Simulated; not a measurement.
# Charge state +1 of V_Al-V_O in Al2O3 (R-3c), part 2 of 2

One charge state (+1) of a complex in Al2O3 (R-3c), run in a cell of 80 host atoms with 1 Al and 1 O taken out.

Plane-wave PAW DFT, PBEsol; relaxation and single points of a defect supercell at fixed charge in a uniform background.

So far: Starting point; Geometry, PBEsol.

### Step 3. Levels and charges at this geometry

Level of this step: plane-wave PAW DFT, PBEsol; single point of a charged defect supercell on the structure relaxed with PBEsol; PAW set soft_1.

Defect states can disperse in a cell of this size, so the energy is taken again at a 2×2×2 shifted mesh, on the relaxed structure. This run also reports how far each state near the gap is spread.

The sampling is now a 2×2×2 shifted mesh.

File qp1.point/input.yaml:

```yaml
crystal:
  checkpoint: "../qp1.relax.run"
  host: checkpoint
total_charge: 1
basis:
  ecutwfc: 420
  xc_grid: 2
hamiltonian:
  xc: pbesol
  pseudopotentials: { kind: paw, paw: { folder: soft_1 }, xc_functional: pbe }
kpoints:
  mp_grid: { grid: [2, 2, 2], shift: [0.5, 0.5, 0.5] }
scf:
  occupations: { method: fermi_dirac, width: 0.01 }
  max_iter: 80
output:
  forces: true
  eigenvalues: true
  charged_corrections:
    epsilon: [3.29, 3.29, 3.26]
    static_epsilon: [9.66, 9.66, 11.75]
    defect_position: [0.525512, 0.35197, 0.449054]
  eigenstates: { localisation: true }
  populations: true
  band_densities: [{ bands: [v1, v1] }, { bands: [c1, c1] }]
  write_density: true
  write_potential: true
  volumetric_format: npy
  elf: true
checkpoint:
  read: "../qp1.relax.run"
  write: "../qp1.point.run"
  compress: false
  write_wavefunctions: false
  write_every: 100000
```

The run is started by

```console
$ dft run input.yaml --threads 4 --pin off --max-ram 7536MiB --backend cpu --events-out ev --progress --plain --runs-dir out
```

Numbers of over 12 decimals in the logs are rounded to 6 here.

The program printed:

```text
[...]
crystal.checkpoint: the structure is that of <dir>, a `relax` run, at its step 6: its result, under pbesol at a charge of 1 e; 78 atoms read, 0 with a starting moment; crystal.structure_sha256 for this input is
[...]
Crystal: 78 atoms, lattice volume = 684.717 Å³
Basis set: ecut = 420 eV, 13355 PW (Γ), exchange–correlation on 144×144×144 points (8 copies of the dense FFT grid, shifted against one another)
Bands: 265, of which v1, the nominal top of the filled ones, is band 187 counted from 1 (186 counted from 0)
Symmetry: 1 space group operations
[...]
k-points: 4 of 8 (time reversal used)
[...]
Stability of the state it starts from, as read at its close in the unpolarized treatment: not read negative (Ritz values of 1 − χ₀K, real part plus size of imaginary part, from 1.1 to 1.3, by its mixing steps under no symmetry)
[...]
iter 1 solved again at ethr=5.45e-5 eV; its pass at ethr=3.10e-3 eV (dr2=2.04e-1 eV) is discarded
[...]
SCF iter  14: F=-42743.213787 eV  HF=-42743.213787 eV  |F-HF|=3.16e-8  |Δ(HF+E_count)|=   7.01e-9  Δρ=1.83e-6  dr2=3.50e-8  ethr=2.67e-11  ⟨swp⟩=7.8  Hψ=5024  notcnv=0
SCF 1 converged in 14 iterations: F = -42743.213787 eV  dr2 = 3.50e-8
[...]
SCF converged after 14 iterations
Free energy (F): -42743.213787 eV
[...]
Internal energy: -42743.203548 eV  (E = F + TS)
E sigma→0 (E₀):  -42743.208667 eV
Entropy (-TS):   -0.010238 eV (-0.131 meV/atom)
Fermi energy:    7.286902 eV
[...]
--- Forces (eV/Å), atoms counted from 1 ---
  atom   1  Al     0.02402226     0.00906054     0.00063847
  atom   2  Al    -0.02258292     0.00018532     0.00358401
  [... 12 atoms left out ...]
  atom  15  O      0.00309376    -0.00039884    -0.01082663
  [... 1 atom left out ...]
  atom  17  O      0.03880126    -0.03022315    -0.00667656
  [... 1 atom left out ...]
  atom  19  O     -0.02492359     0.03467080    -0.04323580
  [... 5 atoms left out ...]
  atom  25  O      0.00997870    -0.02024248    -0.01341439
  [... 14 atoms left out ...]
  atom  40  Al    -0.01696636    -0.02284754    -0.02142381
  [... 5 atoms left out ...]
  atom  46  O      0.03134876     0.02265175     0.02928206
  [... 1 atom left out ...]
  atom  48  O     -0.01330972     0.01002575    -0.00286827
  [... 2 atoms left out ...]
  atom  51  Al    -0.02274724     0.04399986     0.04877710
  atom  52  Al    -0.03412485     0.00600209    -0.00178927
  [... 2 atoms left out ...]
  atom  55  O     -0.01670529    -0.03166006     0.01109801
  [... 23 atoms left out ...]
  max |Σ_I F_I| component: 8.76e-6 eV/Å
[...]
F Makov-Payne    = n/a  (the rows are of the electrons' constant alone; dft place-levels tells what screens the charge)
[...]
--- Band table (eV) ---
[...]
[... further k-points left out ...]
--- Löwdin populations: 78 sites ---
  site symbol       q [e]
     0     Al      1.7371
     1     Al      1.7389
  [... 12 atoms left out ...]
    14      O      6.7538
  [... 1 atom left out ...]
    16      O      6.7173
  [... 1 atom left out ...]
    18      O      6.6538
  [... 5 atoms left out ...]
    24      O      6.6581
  [... 14 atoms left out ...]
    39     Al      1.6964
  [... 5 atoms left out ...]
    45      O      6.7150
  [... 1 atom left out ...]
    47      O      6.7632
  [... 2 atoms left out ...]
    50     Al      1.6885
    51     Al      1.7073
  [... 2 atoms left out ...]
    54      O      6.7605
  [... 23 atoms left out ...]
  spilling = 0.007831 (of n_electrons = 374.000000)
--- Band densities, each state counted as filled ---
  window                                       electrons  max residual (eV)  cut levels
  bands: [v1, v1]                               2.000000             4.0e-9           0
  bands: [c1, c1]                               2.000000             4.3e-6           0
```

Wall time 2.4 min (4 threads of Arm Neoverse N1, shared host); peak memory 3.5 GiB; 8.9 min of CPU time.

The column dr2 measures how far the density is from self-consistency, as an energy; F and HF (Harris–Foulkes) agree once it is small.

Under PBEsol at a 2×2×2 shifted mesh the largest force component on this structure is 0.09 eV/Å.

States next to the filling edge at the first k-point, on the run's own zero (eigenstates.tsv). The participation number counts the atoms that a state is spread over, of 78; bands count from 0.

| spin | band | energy (eV) | occupation | participation | largest share on | share |
| --- | --- | --- | --- | --- | --- | --- |
| both | 181 | 6.922 | 2.00 | 29.2 | O25 | 0.10 |
| both | 182 | 6.947 | 2.00 | 30.1 | O9 | 0.08 |
| both | 183 | 7.002 | 2.00 | 30.1 | O17 | 0.08 |
| both | 184 | 7.172 | 2.00 | 11.3 | O17 | 0.24 |
| both | 185 | 7.220 | 2.00 | 11.4 | O46 | 0.24 |
| both | 186 | 7.250 | 1.95 | 6.8 | O24 | 0.35 |
| both | 187 | 7.364 | 0.00 | 9.7 | O25 | 0.21 |
| both | 188 | 11.626 | 0.00 | 10.3 | Al40 | 0.23 |
| both | 189 | 13.779 | 0.00 | 71.8 | Al40 | 0.03 |
| both | 190 | 14.907 | 0.00 | 35.8 | Al51 | 0.09 |
| both | 191 | 15.168 | 0.00 | 18.9 | Al40 | 0.16 |

Löwdin populations of the atoms near the centre, and their excess over far atoms of the same element, which can also hold differences between inequivalent host sites (the log counts sites from 0):

| atom | distance from the centre (Å) | electrons | excess |
| --- | --- | --- | --- |
| O17 | 2.24 | 6.717 | -0.045 |
| O46 | 2.29 | 6.715 | -0.047 |
| Al51 | 2.36 | 1.688 | -0.048 |
| O25 | 2.39 | 6.658 | -0.104 |
| O19 | 2.39 | 6.654 | -0.108 |
| O15 | 2.65 | 6.754 | -0.008 |
| Al40 | 2.71 | 1.696 | -0.040 |
| Al52 | 2.85 | 1.707 | -0.029 |

Electrostatic potential energy in the bc plane at fractional x = 0.526, through the centre, with atoms of O and Al within 0.45 Å of it. With pseudopotentials it is smooth inside the atoms' cores, unlike the true potential.

Ten even steps from '_' (-26 eV) to '@' (14 eV), each cell a mean:
```
@@@@@@%%%%%%%%%%%%######%%@@@@@@@@@@%%%%%%%%%%##**##%%@@@@
@@@@@@@@@@@@@@%%%%##++++##%%@@@@@@@@@@@@@@@@%%##**++**##%%
@@@@@@@@@@@@@@@@%%##**++++##%%@@@@@@@@@@@@@@@@%%**++++**%%
%%@@%%@@@@@@@@@@@@%%##**++**%%%%%%%%@@@@@@@@@@%%%%**++**##
%%**==++##%%%%%%%%####%%####%%##----**%%%%%%%%++==**####%%
%%**..__::##%%%%##..__--##%%%%%%--__..**%%%%%%::____==%%%%
####++..__++%%%%##::____::##%%%%##--..==%%%%%%**______==##
++++++**++##%%%%%%##::____==**++++**####%%%%%%%%**::__--**
++****++##%%@@@@@@@@%%**++****==++++++##%%@@@@@@@@%%####**
++##@@**++##%%@@@@@@@@@@@@@@##++**##++++%%@@@@@@@@@@@@@@##
##++****==**%%@@@@@@@@@@@@@@%%##++****==##%%%%%%@@@@@@@@%%
%%##**++++**%%@@@@@@@@@@@@@@@@@@##**++++**%%%%##%%%%@@@@@@
@@@@%%%%##%%%%@@@@@@@@@@@@@@@@@@@@%%%%##%%%%%%##**##%%@@@@
@@@@@@@@@@@@@@@@@@@@@@@@@@@@@@@@@@@@@@@@@@@@%%##**++**##%%
@@@@@@@@@@@@@@@@@@@@@@@@@@@@@@@@@@@@@@@@@@@@@@%%**++++**%%
%%%%%%@@@@@@@@@@@@@@@@@@@@@@@@@@@@@@@@@@@@@@@@@@%%**++++##
%%**--==##%%%%@@%%##%%@@@@@@@@@@##++**%%%%%%%%##++**######
%%**..__--##%%%%##..__--%%@@@@@@**..__==%%%%%%++____--##%%
####**::::**%%%%##::____::##%%####--__..**%%%%##..____--##
++++++**##%%%%%%%%##::____++**++++**++++##%%%%%%##::__..**
++++**++**%%@@@@@@@@%%**++##++++##**++##%%@@@@@@@@%%######
**++####++**%%@@@@@@@@@@@@@@##++##%%++++%%@@@@@@@@@@@@@@%%
%%**++**++++##%%%%@@@@@@@@@@%%##++**++==##%%%%%%@@@@@@@@@@
@@%%##++++**##%%%%##%%@@@@@@@@@@##**++++##%%%%##%%%%@@@@@@
```
Columns run along b (10.3 Å; values clipped at the 3rd and 97th percentile), rows up along c (10.3 Å). Atoms in or near the plane, at fractional coordinates: O at (0.13, 0.28), O at (0.13, 0.77), O at (0.64, 0.26), O at (0.62, 0.78), Al at (0.07, 0.08), O at (0.37, 0.21), Al at (0.06, 0.58), O at (0.37, 0.71), Al at (0.57, 0.09), O at (0.88, 0.22), Al at (0.57, 0.57), O at (0.87, 0.73).

Valence density in the bc plane at fractional x = 0.526, through the centre, with atoms of O and Al within 0.45 Å of it. It is the smooth field of the valence electrons, not physical close to the nuclei.

Values in e/Å³, 13 rows by 16 columns, each cell a mean:
```
0.0 0.1 0.2 0.2 0.3 0.6 0.3 0.1 0.1 0.1 0.2 0.2 0.3 0.6 0.4 0.1
0.2 0.2 0.1 0.1 0.1 0.2 0.2 0.2 0.3 0.2 0.1 0.1 0.2 0.2 0.2 0.2
0.6 2.0 1.0 0.2 0.5 1.3 0.6 0.2 0.8 2.3 1.0 0.2 0.7 2.1 0.9 0.2
0.4 1.9 2.6 0.6 0.5 3.9 5.0 0.8 0.4 1.7 2.0 0.4 0.5 4.1 5.0 0.8
0.2 0.2 0.5 0.3 0.1 0.6 2.1 1.1 0.2 0.2 0.4 0.3 0.2 0.4 1.3 0.8
0.1 0.1 0.1 0.1 0.0 0.0 0.1 0.2 0.1 0.1 0.2 0.2 0.4 0.3 0.1 0.1
0.1 0.2 0.2 0.1 0.0 0.0 0.0 0.0 0.1 0.1 0.2 0.2 0.5 0.7 0.3 0.1
0.1 0.1 0.1 0.1 0.1 0.0 0.0 0.0 0.0 0.1 0.1 0.1 0.2 0.3 0.3 0.1
0.6 0.9 0.3 0.1 0.2 0.3 0.1 0.1 0.2 0.6 0.3 0.1 0.3 0.5 0.3 0.2
0.6 2.6 2.0 0.4 0.7 3.4 2.3 0.3 0.4 2.3 2.6 0.5 0.6 3.6 3.4 0.5
0.3 0.6 1.0 0.4 0.3 2.2 4.6 1.3 0.2 0.7 1.6 0.7 0.3 1.5 4.2 1.5
0.2 0.1 0.2 0.2 0.2 0.2 0.4 0.5 0.2 0.1 0.2 0.3 0.2 0.1 0.3 0.4
0.1 0.2 0.2 0.3 0.6 0.5 0.1 0.1 0.1 0.1 0.2 0.2 0.5 0.5 0.2 0.1
```
Columns run along b (10.3 Å), rows up along c (10.3 Å). Atoms in or near the plane, at fractional coordinates: O at (0.13, 0.28), O at (0.13, 0.77), O at (0.64, 0.26), O at (0.62, 0.78), Al at (0.07, 0.08), O at (0.37, 0.21), Al at (0.06, 0.58), O at (0.37, 0.71), Al at (0.57, 0.09), O at (0.88, 0.22), Al at (0.57, 0.57), O at (0.87, 0.73).

ELF in the bc plane at fractional x = 0.526, through the centre, with atoms of O and Al within 0.45 Å of it. It is the smooth field of the valence electrons, not physical close to the nuclei.

Ten even steps from '_' (0.00) to '@' (0.85), each cell a mean:
```
______..----::::++%%@@##--________..::--::..--##@@@@**::__
________..::....::++####--..__________........--**%%**::__
::::..____________..::--....------..__________..::::::....
**####++::____..::----::..::++%%%%**--..__..--++++==....::
##@@@@@@##--..--##%%%%##--..++%%@@@@%%++..::**@@@@@@**::::
==%%@@%%@@##::--%%@@%%@@##--::##@@%%@@@@==::**@@####@@**::
::**@@@@@@@@++::**@@++++%%##::--%%@@@@@@**::--%%##==##@@++
--::**@@@@%%**::::##%%##%%@@**::==%%@@%%++::..==%%%%%%@@%%
--__..++####++::..--##%%@@@@%%::__::==--::..____::**%%@@@@
::______::----..____::==******::______....::----....::==++
________......__________........__......::==**##++::____..
____..::====::..________________..::----::--**%%@@##--____
____....------..__________________..::--::..--##@@@@**..__
________......________________________........--**##++::__
----::______________________..::....__________....::::..::
##%%##++::____..--====::____--**##**--..__..::==++==::..--
##@@@@@@##--..==##%%%%##--__::##@@@@%%**::..++%%@@@@##--::
==%%@@%%@@##::--%%@@%%@@##--..**@@@@@@@@**::++@@%%##@@##::
::++@@@@@@%%==::**@@++++@@%%----%%@@@@@@%%==::##%%++**@@**
==::++%%%%##==..::##%%##@@@@##..--%%@@%%##==..--##%%%%@@@@
**..__--==--..____::++%%@@@@%%::__::++++--::..__::**%%@@@@
--________....::::....::++**++..______......::::....::==++
..____......--++****--..__......__........--++**++::____..
____..--==::::==##@@%%==..______..::----::--**%%%%##--____
```
Columns run along b (10.3 Å), rows up along c (10.3 Å). Atoms in or near the plane, at fractional coordinates: O at (0.13, 0.28), O at (0.13, 0.77), O at (0.64, 0.26), O at (0.62, 0.78), Al at (0.07, 0.08), O at (0.37, 0.21), Al at (0.06, 0.58), O at (0.37, 0.71), Al at (0.57, 0.09), O at (0.88, 0.22), Al at (0.57, 0.57), O at (0.87, 0.73).

From the caveats of place-levels on the PBEsol run of this state at a 2×2×2 shifted mesh, each cut to its opening words:

- charge +1: it parts from the run at its places by a charge that spreads by about 2.3 Å along one vector (1.4 Å or more is wide), by its potential at epsilon [3.29, 3.29, [...]
- charge +1: its displacements don't fall off away from the defect: farther atoms stand 0.029 Å off the host's places

### Step 4. Summary of results

| Property | Result |
| --- | --- |
| charge | +1 |
| total moment | none, the run has no spin polarisation |
| energy over the lowest state of this charge, uncorrected | 0.20 eV |
| energy gained in the first finished relaxation of this state as set up | 4.36 eV, from the randomly displaced start |
| largest displacement from the ideal sites | 0.26 Å |
| atoms nearest to the centre | O 2.24, O 2.29, Al 2.36, O 2.39, O 2.39, O 2.65 Å |
| correction by place-levels, image charge and alignment (PBEsol) | -0.28 eV |
| states at the filling edge | filled in part |

**Reading.** At charge +1 the cell relaxes by 4.36 eV from its start (a figure that depends in part on that start) in its first finished relaxation; after the last one (PBEsol) atoms stand up to 0.26 Å from the ideal sites. place-levels (PBEsol) holds charge +1 at 2 μB (lowest) and 0 μB (0.18 eV over the lowest), and puts (+1/0) at 0.28 eV above the valence top, with a gap of 6.04 eV. Another run of this charge, with another spin or start, lies 0.20 eV lower under PBEsol at a 2×2×2 shifted mesh, a margin that sampling or further relaxation can turn. The energy fell by 4.357 eV from the randomly displaced start; against the sites as typed, Al40 ends farthest off, by 0.26 Å, once the mean shift is taken out. Under PBEsol at a 2×2×2 shifted mesh, some levels at the filling edge are filled in part, under a smearing of 0.01 eV. Keep in mind: PBEsol makes the gap too small and tends to spread out bound carriers.

[Logs are printed without paths, hosts, clocks, repeated set-up lines and the standing remarks that a program may print on its own settings, such as how far it seeks lower states.]

[Hosts, paths, dates, database ids (printed as entryN), source tags and the programs' standing remarks are cut or masked in the printed files.]

[A defect's name tells the site on which it was built; relaxed atoms can leave that site.]

[For some hosts the program warned that the k-mesh of the response run may be too coarse for force constants and the static dielectric constant; such warnings are not shown here.]
